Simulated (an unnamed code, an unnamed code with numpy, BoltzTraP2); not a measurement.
# TiO2 (Anatase): hole mobility, acoustic against temperature, fitted and tested on a withheld row

System: TiO2 (Anatase), 2 Ti and 4 O in the cell, space group I4_1/amd. Cell as run: a = 5.458, b = 5.458, c = 5.458 Å, angles 139.4, 139.4, 58.7°, 6 atoms. From the study “TiO2 (Anatase): polar coupling, polarons and model mobilities”.

Method: DFT PBEsol, scalar-relativistic, plane waves, PAW (unnamed code). Settings shared by all rows: cutoff 420 eV. The relaxation-time mobilities include in-scattering, computed again from the inputs after a first pass without it. The continuum model cannot tell whether a carrier traps itself on a few atoms, as holes do in many halides and oxides. Two models stand side by side: the polaron model dresses the carrier and counts polar modes alone, while the relaxation-time model keeps the bare mass and adds acoustic and impurity scattering, so their mobilities need not agree. Hellwarth's formula also reads low where kT is well under the phonon energy, by about 3kT/2ħω. These are closed-form models on parabolic, isotropic bands, good for trends.

Models at n = N_ionised = 1e16 cm^-3; no intervalley or optical deformation scattering.

The table, with one value held back:

```csv
temperature (K),"hole mobility, acoustic (cm²/Vs)"
100,4950
150,2690
200,1750
300,952
400,?
500,442
700,267
```

Q: Fit the rows given and predict the hole mobility, acoustic at temperature = 400 K.

**Law.** Phonon-limited mobilities often follow a power of the temperature over a limited range, a straight line of ln μ against ln T. Only rows from 200 K up are used. In symbols, ln μ = c0 + c1 ln T, with hole mobility, acoustic in cm²/Vs.

**Fit.** Least squares on 4 rows: the means are 5.94195 for ln T and 6.50113 for ln μ; the sums about the means are Sxx = 0.916402 and Sxy = -1.37553. So c1 = Sxy/Sxx = -1.501 and c0 = 6.50113 − c1 × 5.94195 = 15.42.

```csv
temperature (K),ln T,ln μ,computed,fit,computed − fit
200,5.2983,7.4674,1750,1749.8,0.2
300,5.7038,6.8586,952,952.0,0.0
500,6.2146,6.0913,442,442.3,-0.3
700,6.5511,5.5872,267,266.9,0.1
```

The exponent is c1 = -1.5, so μ goes as T^-1.5 over this range. This recovers the T^(−3/2) law that the deformation-potential formula has built in.

**Prediction.** At temperature = 400 K, ln T = 5.9915, the fit gives ln μ = 6.4268, so the law predicts 618.2 cm²/Vs. The computed value is 618 cm²/Vs, within one unit of its last digit of the prediction. The row lies between fitted rows, so this is an interpolation.

Measured cost of this study's runs, whether or not they are used above (PBEsol, TiO2, 6 atoms), all on 4 threads of Arm Neoverse V2, shared host:

| program | run | k-mesh | cutoff | dense mesh | runs | wall time |
| --- | --- | --- | --- | --- | --- | --- |
| unnamed code | SCF | 6×6×6 | 420 eV | – | 1 | 1.4 s |
| unnamed code | relaxation of atoms | 10×10×10 | 420 eV | – | 1 | 8.1 s |
| unnamed code | SCF, dense-mesh levels and bands, from a saved state | 10×10×10 | 420 eV | 16×16×16 | 1 | 10 s |
| unnamed code | SCF and states at listed k-points, from a saved state | 10×10×10 | 420 eV | – | 2 | 2.6 to 5.6 s each |
| BoltzTraP2 | BoltzTraP2 interpolation and integration | – | – | 16×16×16 | 1 | 6.3 s |
| unnamed code | relaxation of atoms and states at listed k-points | 8×8×8 | 420 eV | – | 6 | 7.7 to 13 s each |
| unnamed code | SCF | 8×8×8 | 420 eV | – | 1 | 1.9 s |
| unnamed code | DFPT phonons | 10×10×10 | 420 eV | – | 1 | 6.8 min |

[Launcher and loader lines and one remark on files are left out of these logs.]

[Logs are printed without paths, hosts, clocks, repeated set-up lines and the standing remarks that a program may print on its own settings, such as how far it seeks lower states.]

[Hosts, paths, dates, database ids (printed as entryN), source tags and the programs' standing remarks are cut or masked in the printed files.]
